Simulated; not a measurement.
# Magnetic state of Gd2SO2 from several starts

A self-consistent run ends on one state, which hangs on the start. Several orders of Gd2SO2 are therefore started and their energies compared.

Method: PBE with U = 6 eV on Gd f; plane-wave spin-polarised DFT, collinear, default PAW files, self-consistent single point.

In doubt: couplings from runs with rigid moments are approximate, which bears on exchange couplings and what follows from them.

## 1. The starting structure

Symmetry: P-3m1, No. 164, trigonal system. Conventional cell: a = 3.851 Å, b = 3.851 Å, c = 6.664 Å, α = 90.00°, β = 90.00°, γ = 120.00°. Nearest to Gd lie 4 O at 2.33 to 2.40 Å and 3 S at 2.85 Å. Nearest to S lie 6 Gd at 2.85 Å. Nearest to O lie 4 Gd at 2.33 to 2.40 Å. Farther neighbours and most contacts between anions are not listed.

## 2. Run 1 (ferro ++)

The density is converged from the given moments; the state reached depends on that start.

All moments start parallel, the simplest order.

The input, input.yaml:

```yaml
crystal:
  lattice:
    - [3.851, 0.0, 0.0]
    - [-1.9255, 3.33506383, 0.0]
    - [0.0, 0.0, 6.664]
  atoms:
    - { symbol: Gd, position: [0.6666666667, 0.3333333333, 0.268], spin: 7.0 }
    - { symbol: Gd, position: [0.3333333333, 0.6666666667, 0.732], spin: 7.0 }
    - { symbol: S, position: [0.0, 0.0, 0.0] }
    - { symbol: O, position: [0.3333333333, 0.6666666667, 0.372] }
    - { symbol: O, position: [0.6666666667, 0.3333333333, 0.628] }
magnetization:
  spin_polarized: true
kpoints:
  mp_grid: { grid: [8, 8, 4] }
hamiltonian:
  xc: pbe
  hubbard:
    sites: [{ species: Gd, l: f, u_eff: 6.0 }]
    projectors: ortho-atomic
scf:
  occupations: { method: fermi_dirac, width: 0.02 }
checkpoint:
  write: ground.run
  compress: false
  write_wavefunctions: false
  write_every: 100000
```

Started as:

```sh
dft run input.yaml --threads 4 --pin off --max-ram 8192MiB --backend cpu --events-out ev --progress --plain --runs-dir out
```

Numbers of over 12 decimals in the logs are rounded to 6 here.

The log of the run:

```text
Engine: dft, aarch64-unknown-linux-gnu
Pseudopotentials: kind: paw
Pseudopotential: Gd, paw, valence charge 18, recommended cutoff 420 eV (normal), Gd.paw
Pseudopotential: S, paw, valence charge 6, recommended cutoff 420 eV (normal), S.paw
Pseudopotential: O, paw, valence charge 6, recommended cutoff 420 eV (normal), O.paw
Functional definition: PBE
  parameter kappa = 0.804
  parameter beta = 0.066725
  exchange = pbe_x(kappa = kappa, mu = beta*pi^2/3)
  correlation = pbe_c(beta = beta)
Crystal: 5 atoms, lattice volume = 85.588 Å³
Basis set: ecut = 420 eV, 1655 PW (Γ)
Bands: 41, of which v1, the nominal top of the filled ones, is band 27 counted from 1 (26 counted from 0)
Symmetry: 12 space group operations
Space group: P-3m1 (ITA 164), of the structure as read, at distance tolerance 4.4e-5 Å
Magnetic group: BNS 164.85 (UNI 1315), of the structure as read, at distance tolerance 4.4e-5 Å
k-points: 35 of 256
Non-local potential: Gd, projectors of the file, l = 0: 3, l = 1: 2, l = 2: 2, l = 3: 3
Non-local potential: S, projectors of the file, l = 0: 2, l = 1: 2, l = 2: 2
Non-local potential: O, projectors of the file, l = 0: 2, l = 1: 2, l = 2: 1
PAW form: soft (Blöchl's): semilocal exchange-correlation on the pseudo side does not see the compensation charge
PAW one-centre angular grid: Gd, 590 points (default); XC on 64 Gauss nodes
PAW one-centre angular grid: S, 110 points (default); XC on 64 Gauss nodes
PAW one-centre angular grid: O, 110 points (default); XC on 64 Gauss nodes
Initial density: superposition of atomic densities (chi_scale 0.1, normalization cell, long waves kept (reshape's long-wave potential 0.32 eV rms))
Starting moments: Σ|m| = 14 μB on 2 of 5 sites
Initial wavefunctions: pseudopotential atomic-orbital guess
Functional: x = pbe(κ = 0.804, μ = 0.219515), c = pbe(β = 0.066725)
SCF iter   1: F=—  HF=-20711.503510 eV  |F-HF|=—  |Δ(HF+E_count)|=         —  Δρ=5.23e-2 (↑5.23e-2 ↓5.13e-2)  dr2=8.83e0  dr2_m=6.77e-1  M=14.000 μB ∫|m|=14.082 μB  β_m=0.30  ethr=3.10e-3  ⟨swp⟩=5.9  Hψ=10656  notcnv=0
Mixer restart at iter 1: flushing history
preconditioner: auto → Resta (q_TF=auto, 2.527 Å⁻¹)  ε∞=5.5  [insulator: Δε(μ)=1.085 eV  Ē_g=13.311 eV  σ=0.020 eV  W_gap=1.00  n_scr=22 (ndim 8)  ℏωp=28.4 eV  f_vac=0.000  D(μ)=0.00/eV (n_scr^D=0)  ε∞_Penn≈5.5]
spin=Collinear: Resta preconditioning applied to the charge; magnetization (m = ρ↑ − ρ↓) channel mixes plain (no charge-response kernel on spin).
SCF iter   2: F=—  HF=-20710.543849 eV  |F-HF|=—  |Δ(HF+E_count)|=   9.60e-1  Δρ=3.35e-2 (↑2.52e-2 ↓3.35e-2)  dr2=1.81e0  dr2_m=4.48e-1  M=14.000 μB ∫|m|=14.145 μB  β_m=0.43  ethr=3.10e-3  ⟨swp⟩=2.9  Hψ=5917  notcnv=0  defer=223
SCF iter   3: F=—  HF=-20711.133898 eV  |F-HF|=—  |Δ(HF+E_count)|=   5.90e-1  Δρ=1.79e-2 (↑1.38e-2 ↓1.79e-2)  dr2=5.27e-1  dr2_m=1.23e-1  M=14.000 μB ∫|m|=14.210 μB  β_m=0.57  ethr=3.10e-3  ⟨swp⟩=3.4  Hψ=5361  notcnv=0  defer=225
SCF iter   4: F=—  HF=-20711.378194 eV  |F-HF|=—  |Δ(HF+E_count)|=   2.44e-1  Δρ=4.01e-3 (↑4.01e-3 ↓2.85e-3)  dr2=3.30e-2  dr2_m=2.65e-3  M=14.000 μB ∫|m|=14.247 μB  β_m=0.63  ethr=9.77e-4  ⟨swp⟩=3.0  Hψ=5360  notcnv=0  defer=225
SCF iter   5: F=—  HF=-20711.381819 eV  |F-HF|=—  |Δ(HF+E_count)|=   3.62e-3  Δρ=1.49e-3 (↑1.49e-3 ↓1.37e-3)  dr2=1.35e-2  dr2_m=3.46e-5  M=14.000 μB ∫|m|=14.249 μB  β_m=0.81  ethr=6.12e-5  ⟨swp⟩=3.1  Hψ=5241  notcnv=0  defer=218
SCF iter   6: F=—  HF=-20711.384304 eV  |F-HF|=—  |Δ(HF+E_count)|=   2.48e-3  Δρ=5.82e-4 (↑5.82e-4 ↓4.48e-4)  dr2=1.24e-3  dr2_m=4.45e-5  M=14.000 μB ∫|m|=14.252 μB  β_m=0.83  ethr=2.51e-5  ⟨swp⟩=2.9  Hψ=5336  notcnv=0  defer=218
SCF iter   7: F=—  HF=-20711.384833 eV  |F-HF|=—  |Δ(HF+E_count)|=   5.29e-4  Δρ=2.70e-4 (↑1.84e-4 ↓2.70e-4)  dr2=1.91e-4  dr2_m=5.15e-6  M=14.000 μB ∫|m|=14.253 μB  β_m=0.90  ethr=2.30e-6  ⟨swp⟩=2.5  Hψ=5748  notcnv=0  defer=218
SCF iter   8: F=—  HF=-20711.384989 eV  |F-HF|=—  |Δ(HF+E_count)|=   1.55e-4  Δρ=6.53e-5 (↑6.53e-5 ↓6.05e-5)  dr2=1.07e-5  dr2_m=5.05e-7  M=14.000 μB ∫|m|=14.252 μB  β_m=0.95  ethr=3.54e-7  ⟨swp⟩=2.0  Hψ=5291  notcnv=0  defer=218
SCF iter   9: F=—  HF=-20711.384997 eV  |F-HF|=—  |Δ(HF+E_count)|=   8.96e-6  Δρ=1.90e-5 (↑1.90e-5 ↓1.51e-5)  dr2=1.13e-6  dr2_m=2.24e-8  M=14.000 μB ∫|m|=14.252 μB  β_m=0.97  ethr=1.99e-8  ⟨swp⟩=2.0  Hψ=4759  notcnv=0  defer=218
SCF iter  10: F=—  HF=-20711.384999 eV  |F-HF|=—  |Δ(HF+E_count)|=   1.48e-6  Δρ=9.23e-6 (↑8.00e-6 ↓9.23e-6)  dr2=1.85e-7  dr2_m=3.79e-9  M=14.000 μB ∫|m|=14.252 μB  β_m=0.99  ethr=2.10e-9  ⟨swp⟩=2.0  Hψ=4754  notcnv=0  defer=218
SCF iter  11: F=-20711.384999 eV  HF=-20711.384999 eV  |F-HF|=2.18e-9  |Δ(HF+E_count)|=   6.57e-8  Δρ=1.97e-6 (↑1.97e-6 ↓1.76e-6)  dr2=1.15e-8  dr2_m=5.86e-11  M=14.000 μB ∫|m|=14.252 μB  ethr=1.85e-10  ⟨swp⟩=1.4  Hψ=7435  notcnv=0
SCF 1 converged in 11 iterations: F = -20711.384999 eV  dr2 = 1.15e-8
  greatest PAW one-centre occupation: 0.999 electrons in one spin orbital (limit 2), on the Gd atom at site 1 (counted from 0), in its partial waves of l = 0
SCF converged after 11 iterations
Magnetization: 14.0000 μB (34.0000 up, 20.0000 down)
Absolute magnetization: 14.2516 μB (∫|ρ↑−ρ↓|, with the PAW one-centre terms)
Spin contamination: 0.0165 ħ² per cell (⟨S²⟩ above its minimum at these occupations)
Per-site moments (μB) at R_I (Å): [(6.867178, 0.960667), (6.867178, 0.960667), (-0.034574, 1.176386), (-0.041794, 0.960667), (-0.041794, 0.960667)]
Free energy (F): -20711.384999 eV
Harris-Foulkes:  -20711.384999 eV  (|F-HF|=2.18e-9)
Internal energy: -20711.384999 eV  (E = F + TS)
E sigma→0 (E₀):  -20711.384999 eV
Fermi energy:    12.379662 eV
--- Per-component energies (eV) ---
  E_band       = -22.530237
  E_kinetic    = 1270.228835
  E_local      = -4916.687970  (includes V_loc(G=0)·N_el)
  E_nonlocal   = 694.320911
  E_hartree    = 2020.042785
  E_xc         = -717.733103
  E_vxc        = -789.985233  (∫ρ·V_xc dr)
  E_hubbard    = 0.382810  (on-site DFT+U / exact-exchange correction)
  E_vhub       = -41.518672  (the Hubbard potential's part of the band-sum identity)
  E_paw        = -13811.249096  (= ΣΔE_a)
  E_vpaw       = -278.976788  (= ΣTr[D̂ρ^β])
  E_aug_tail   = 0.004863  (compensation charges beyond the density's cutoff)
  E_ewald      = -5250.695034
  E_smearing   = -0.000000  (= −TS)
  E_closure    = 0.000000  (closes the sum)
  Σ components = -20711.384999   (vs F -20711.384999, Δ=0.00e0)
Occupation matrices written to <dir>
```

Run time: 5.6 s. Hardware: 4 threads of Arm Neoverse V1, shared host; peak memory 0.56 GiB; 20 s of CPU time.

Site moment by atom:

| atom | site moment (μB) |
| --- | --- |
| Gd1 | 6.87 |
| Gd2 | 6.87 |
| S3 | -0.03 |
| O4 | -0.04 |
| O5 | -0.04 |

The run ends ferromagnetic, with moments up to 6.87 μB.

## 3. Start 2: antiferro +−

Opposed moments come next; the k mesh has the same density, so that energies compare.

input.yaml: that of step 2 with these lines changed.

```diff
@@ -7,3 +7,3 @@
     - { symbol: Gd, position: [0.6666666667, 0.3333333333, 0.268], spin: 7.0 }
-    - { symbol: Gd, position: [0.3333333333, 0.6666666667, 0.732], spin: 7.0 }
+    - { symbol: Gd, position: [0.3333333333, 0.6666666667, 0.732], spin: -7.0 }
     - { symbol: S, position: [0.0, 0.0, 0.0] }
```

The log of the run:

```text
[...]
Crystal: 5 atoms, lattice volume = 85.588 Å³
Basis set: ecut = 420 eV, 1655 PW (Γ)
Bands: 41, of which v1, the nominal top of the filled ones, is band 27 counted from 1 (26 counted from 0)
Symmetry: 6 space group operations
[...]
k-points: 35 of 256 (time reversal used)
[...]
Starting moments: Σ|m| = 14 μB on 2 of 5 sites
Starting magnetic order: antiferromagnet; an inversion exchanges its spin sublattices: spin-degenerate at every k-point
[...]
SCF iter   1: F=—  HF=-20711.526241 eV  |F-HF|=—  |Δ(HF+E_count)|=         —  Δρ=5.18e-2 (↑5.18e-2 ↓5.18e-2)  dr2=8.84e0  dr2_m=6.77e-1  M=0.000 μB ∫|m|=14.105 μB  β_m=0.30  ethr=3.10e-3  ⟨swp⟩=5.2  Hψ=10912  notcnv=0  defer=20
[...]
SCF iter  12: F=-20711.389968 eV  HF=-20711.389968 eV  |F-HF|=4.77e-9  |Δ(HF+E_count)|=   5.77e-8  Δρ=1.10e-6 (↑1.09e-6 ↓1.10e-6)  dr2=4.96e-9  dr2_m=3.21e-11  M=0.000 μB ∫|m|=14.236 μB  ethr=6.41e-11  ⟨swp⟩=1.5  Hψ=7500  notcnv=0
SCF 1 converged in 12 iterations: F = -20711.389968 eV  dr2 = 4.96e-9
[...]
SCF converged after 12 iterations
Magnetization: 0.0000 μB (27.0000 up, 27.0000 down)
Absolute magnetization: 14.2364 μB (∫|ρ↑−ρ↓|, with the PAW one-centre terms)
[...]
Per-site moments (μB) at R_I (Å): [(6.869824, 0.960667), (-6.869823, 0.960667), (-6.811088789220062e-8, 1.176386), (-0.025569, 0.960667), (0.025569, 0.960667)]
Free energy (F): -20711.389968 eV
[...]
Internal energy: -20711.389968 eV  (E = F + TS)
E sigma→0 (E₀):  -20711.389968 eV
Fermi energy:    12.385894 eV
[...]
Occupation matrices written to <dir>
```

Wall time 9.1 s (4 threads); peak memory 0.5 GiB; 35 s of CPU time.

Site moment by atom:

| atom | site moment (μB) |
| --- | --- |
| Gd1 | 6.87 |
| Gd2 | -6.87 |
| S3 | 0.00 |
| O4 | -0.03 |
| O5 | 0.03 |

The run ends antiferromagnetic, with moments up to 6.87 μB, 0.994 meV an atom below the first run in free energy.

## 4. Order 3, typed as antiferro q=(0,1/2,0) +−−+

Wavevectors q are in fractions of the reciprocal vectors of the first cell as typed.

This order needs a doubled cell of 10 atoms.

input.yaml, the sections that differ from step 3:

```yaml
crystal:
  lattice:
    - [3.851, 0.0, 0.0]
    - [-3.851, 6.67012766, 0.0]
    - [0.0, 0.0, 6.664]
  atoms:
    - { symbol: Gd, position: [0.6666666667, 0.1666666666, 0.268], spin: 7.0 }
    - { symbol: Gd, position: [0.6666666667, 0.6666666666, 0.268], spin: -7.0 }
    - { symbol: Gd, position: [0.3333333333, 0.3333333334, 0.732], spin: -7.0 }
    - { symbol: Gd, position: [0.3333333333, 0.8333333333, 0.732], spin: 7.0 }
    - { symbol: S, position: [0.0, 0.0, 0.0] }
    - { symbol: S, position: [0.0, 0.5, 0.0] }
    - { symbol: O, position: [0.3333333333, 0.3333333334, 0.372] }
    - { symbol: O, position: [0.3333333333, 0.8333333333, 0.372] }
    - { symbol: O, position: [0.6666666667, 0.1666666666, 0.628] }
    - { symbol: O, position: [0.6666666667, 0.6666666666, 0.628] }
kpoints:
  mp_grid: { grid: [8, 4, 4] }
# magnetization, hamiltonian, scf, checkpoint: as in step 3
```

The log of the run:

```text
[...]
Crystal: 10 atoms, lattice volume = 171.176 Å³
Basis set: ecut = 420 eV, 3317 PW (Γ)
Bands: 82, of which v1, the nominal top of the filled ones, is band 54 counted from 1 (53 counted from 0)
Symmetry: 4 space group operations
[...]
k-points: 46 of 128
[...]
Per-site moments (μB) at R_I (Å): [(6.868049, 0.960667), (-6.868049, 0.960667), (-6.868049, 0.960667), (6.868049, 0.960667), (-0.011128, 1.176386), (0.011128, 1.176386), (-0.00344471, 0.960667), (0.00344475, 0.960667), (0.00344475, 0.960667), (-0.00344471, 0.960667)]
Free energy (F): -41422.777723 eV
[...]
Internal energy: -41422.777723 eV  (E = F + TS)
E sigma→0 (E₀):  -41422.777723 eV
Fermi energy:    12.371922 eV
[...]
Occupation matrices written to <dir>
[key lines of the parts left out:]
SCF converged after 15 iterations (7 of them in the search for the orbital order of the open f shells)
Magnetization: 0.0000 μB (54.0000 up, 54.0000 down)
```

Elapsed: 79 s, on 4 threads; peak memory 1.3 GiB; 5.1 min of CPU time.

Site moment by atom:

| atom | site moment (μB) |
| --- | --- |
| Gd1 | 6.87 |
| Gd2 | -6.87 |
| Gd3 | -6.87 |
| Gd4 | 6.87 |
| S5 | -0.01 |
| S6 | 0.01 |
| O7 | 0.00 |
| O8 | 0.00 |
| O9 | 0.00 |
| O10 | 0.00 |

The run ends antiferromagnetic, with moments up to 6.87 μB, 0.773 meV an atom below the first run in free energy.

## 5. Start 4: antiferro q=(0,0,1/2) +−−+

The density is converged from the given moments; the state reached depends on that start.

The cell is doubled to 10 atoms to hold this order.

This run holds the same structure in another cell (b 7.702 → 3.851 Å, c 6.664 → 13.328 Å).

input.yaml, the sections that differ from step 4:

```yaml
crystal:
  lattice:
    - [3.851, 0.0, 0.0]
    - [-1.9255, 3.33506383, 0.0]
    - [0.0, 0.0, 13.328]
  atoms:
    - { symbol: Gd, position: [0.6666666667, 0.3333333333, 0.134], spin: 7.0 }
    - { symbol: Gd, position: [0.6666666667, 0.3333333333, 0.634], spin: -7.0 }
    - { symbol: Gd, position: [0.3333333333, 0.6666666667, 0.366], spin: -7.0 }
    - { symbol: Gd, position: [0.3333333333, 0.6666666667, 0.866], spin: 7.0 }
    - { symbol: S, position: [0.0, 0.0, 0.0] }
    - { symbol: S, position: [0.0, 0.0, 0.5] }
    - { symbol: O, position: [0.3333333333, 0.6666666667, 0.186] }
    - { symbol: O, position: [0.3333333333, 0.6666666667, 0.686] }
    - { symbol: O, position: [0.6666666667, 0.3333333333, 0.314] }
    - { symbol: O, position: [0.6666666667, 0.3333333333, 0.814] }
kpoints:
  mp_grid: { grid: [8, 8, 2] }
# magnetization, hamiltonian, scf, checkpoint: as in step 4
```

The log of the run:

```text
[...]
Crystal: 10 atoms, lattice volume = 171.176 Å³
Basis set: ecut = 420 eV, 3297 PW (Γ)
Bands: 82, of which v1, the nominal top of the filled ones, is band 54 counted from 1 (53 counted from 0)
[... 1 set-up line left out ...]
[...]
k-points: 20 of 128
[...]
Per-site moments (μB) at R_I (Å): [(6.868004, 0.960667), (-6.868003, 0.960667), (-6.868003, 0.960667), (6.868004, 0.960667), (-0.033423, 1.176386), (0.033423, 1.176386), (-0.024551, 0.960667), (0.024551, 0.960667), (0.024551, 0.960667), (-0.024551, 0.960667)]
Free energy (F): -41422.772889 eV
[...]
Internal energy: -41422.772889 eV  (E = F + TS)
E sigma→0 (E₀):  -41422.772889 eV
Fermi energy:    12.388071 eV
[...]
Occupation matrices written to <dir>
[key lines of the parts left out:]
SCF converged after 14 iterations (7 of them in the search for the orbital order of the open f shells)
Magnetization: 0.0000 μB (54.0000 up, 54.0000 down)
```

Wall time 28 s (4 threads); peak memory 0.86 GiB; 1.8 min of CPU time.

The run ends antiferromagnetic, with moments up to 6.87 μB, 0.289 meV an atom below the first run in free energy.

## 6. Order 5, typed as antiferro q=(0,1/2,1/2) +−−+

The cell is doubled to 10 atoms to hold this order.

This run holds the same structure in another cell (b 3.851 → 7.702 Å, c 13.328 → 7.697 Å, α 90.0 → 60.0°, β 90.0 → 104.5°).

input.yaml, the sections that differ from step 5:

```yaml
crystal:
  lattice:
    - [3.851, 0.0, 0.0]
    - [-3.851, 6.67012766, 0.0]
    - [-1.9255, 3.33506383, 6.664]
  atoms:
    - { symbol: Gd, position: [0.6666666667, 0.0326666666, 0.268], spin: 7.0 }
    - { symbol: Gd, position: [0.6666666667, 0.5326666666, 0.268], spin: -7.0 }
    - { symbol: Gd, position: [0.3333333333, 0.9673333334, 0.732], spin: -7.0 }
    - { symbol: Gd, position: [0.3333333333, 0.4673333333, 0.732], spin: 7.0 }
    - { symbol: S, position: [0.0, 0.0, 0.0] }
    - { symbol: S, position: [0.0, 0.5, 0.0] }
    - { symbol: O, position: [0.3333333333, 0.1473333333, 0.372] }
    - { symbol: O, position: [0.3333333333, 0.6473333334, 0.372] }
    - { symbol: O, position: [0.6666666667, 0.8526666666, 0.628] }
    - { symbol: O, position: [0.6666666667, 0.3526666666, 0.628] }
kpoints:
  mp_grid: { grid: [8, 4, 8] }
# magnetization, hamiltonian, scf, checkpoint: as in step 5
```

The log of the run:

```text
[...]
Crystal: 10 atoms, lattice volume = 171.176 Å³
Basis set: ecut = 420 eV, 3351 PW (Γ)
Bands: 82, of which v1, the nominal top of the filled ones, is band 54 counted from 1 (53 counted from 0)
[... 1 set-up line left out ...]
[...]
k-points: 78 of 256
[...]
Free energy (F): -41422.781638 eV
[...]
Internal energy: -41422.781638 eV  (E = F + TS)
E sigma→0 (E₀):  -41422.781638 eV
Fermi energy:    12.379911 eV
[...]
Occupation matrices written to <dir>
[key lines of the parts left out:]
SCF converged after 15 iterations (7 of them in the search for the orbital order of the open f shells)
Magnetization: 0.0000 μB (54.0000 up, 54.0000 down)
```

The job ended after 2.1 min (4 threads; peak memory 2 GiB).

The run ends antiferromagnetic, with moments up to 6.87 μB, 1.16 meV an atom below the first run in free energy.

## 7. The states side by side

Lowest of the starts tried; no proof of the ground state. Ranking, by row:

| typed order | final state | order kept | energy over the lowest (meV an atom) | energy (meV a magnetic atom) | largest moment (μB) | net moment (μB a cell) | atoms |
| --- | --- | --- | --- | --- | --- | --- | --- |
| antiferro q=(0,1/2,1/2) +--+ | antiferromagnetic | yes | 0 | 0 | 6.87 | 0 | 10 |
| antiferro +- | antiferromagnetic | yes | 0.17 | 0.425 | 6.87 | 0 | 5 |
| antiferro q=(0,1/2,0) +--+ | antiferromagnetic | yes | 0.391 | 0.979 | 6.868 | 0 | 10 |
| antiferro q=(0,0,1/2) +--+ | antiferromagnetic | yes | 0.875 | 2.187 | 6.868 | 0 | 10 |
| ferro ++ | ferromagnetic | yes | 1.164 | 2.91 | 6.867 | 14 | 5 |

## 8. Check by the couplings

Couplings from a run on the lowest state (rigid moments), for some of the shells:

| pair | distance (Å) | mean J (meV) | range within the shell (meV) |
| --- | --- | --- | --- |
| Gd–Gd | 3.81 | -0.140 | 0 |
| Gd–Gd | 3.85 | -0.149 | 0.0077 |
| Gd–Gd | 4.21 | -0.105 | 0 |
| Gd–Gd | 5.42 | -0.00406 | 0 |
| Gd–Gd | 5.70 | -0.158 | 0 |
| Gd–Gd | 6.65 | 6.0e-4 | 0 |
| Gd–Gd | 6.66 | 1.0e-3 | 0 |
| Gd–Gd | 6.88 | 0.00232 | 0 |

With E = −Σ J e·e over ordered pairs, summed pair by pair out to 10.01 Å, the orders cost (meV a magnetic atom):

| typed order | self-consistent | from the couplings |
| --- | --- | --- |
| antiferro q=(0,1/2,1/2) +--+ | 0.0 | 0.0 |
| antiferro +- | 0.4 | 0.5 |
| antiferro q=(0,1/2,0) +--+ | 1.0 | 0.8 |
| antiferro q=(0,0,1/2) +--+ | 2.2 | 2.1 |
| ferro ++ | 2.9 | 2.9 |

## 9. Results

```json
{
  "lowest state found": "antiferromagnetic (typed antiferro q=(0,1/2,1/2) +−−+)",
  "largest site moment in that state": "6.87 μB",
  "net moment a cell in that state": "0 μB",
  "next state": "antiferromagnetic, 0.425 meV a magnetic atom higher"
}
```

In words: Of the runs that finished, the antiferromagnetic state from the start «antiferro q=(0,1/2,1/2) +−−+» lies lowest, with moments up to 6.87 μB, 0.43 meV a magnetic atom below the next, another antiferromagnetic state. The two lowest states lie so close that the mesh, the functional or spin–orbit coupling could swap them. The moments on Gd change by no more than 1 % between the orders, so they keep their size. The couplings rank the orders as the self-consistent runs do; the largest miss is 0.211 meV, on an order at 0.979 meV.

To bear in mind: The k meshes of the cells are not all equivalent, which blurs small differences. Only the starts of this study were tried, which is no proof of the ground state: further patterns and wavevectors are not in the ranking. The cell is a database entry; whether it is the phase that this substance takes at low temperature was not checked, so the results belong to this structure alone. The 4f shell is half filled, so it carries no orbital moment to first order.

[Logs and program files are shortened in this print: banners, set-up blocks, solver, clock and traceback lines can be left out without a mark of their own.]

[Logs are printed without paths, hosts, clocks, repeated set-up lines and the standing remarks that a program may print on its own settings, such as how far it seeks lower states.]

[Hosts, paths, dates, database ids (printed as entryN), source tags and the programs' standing remarks are cut or masked in the printed files.]

[Where a cell is said to come from a database of computed structures, the database is the Materials Project.]
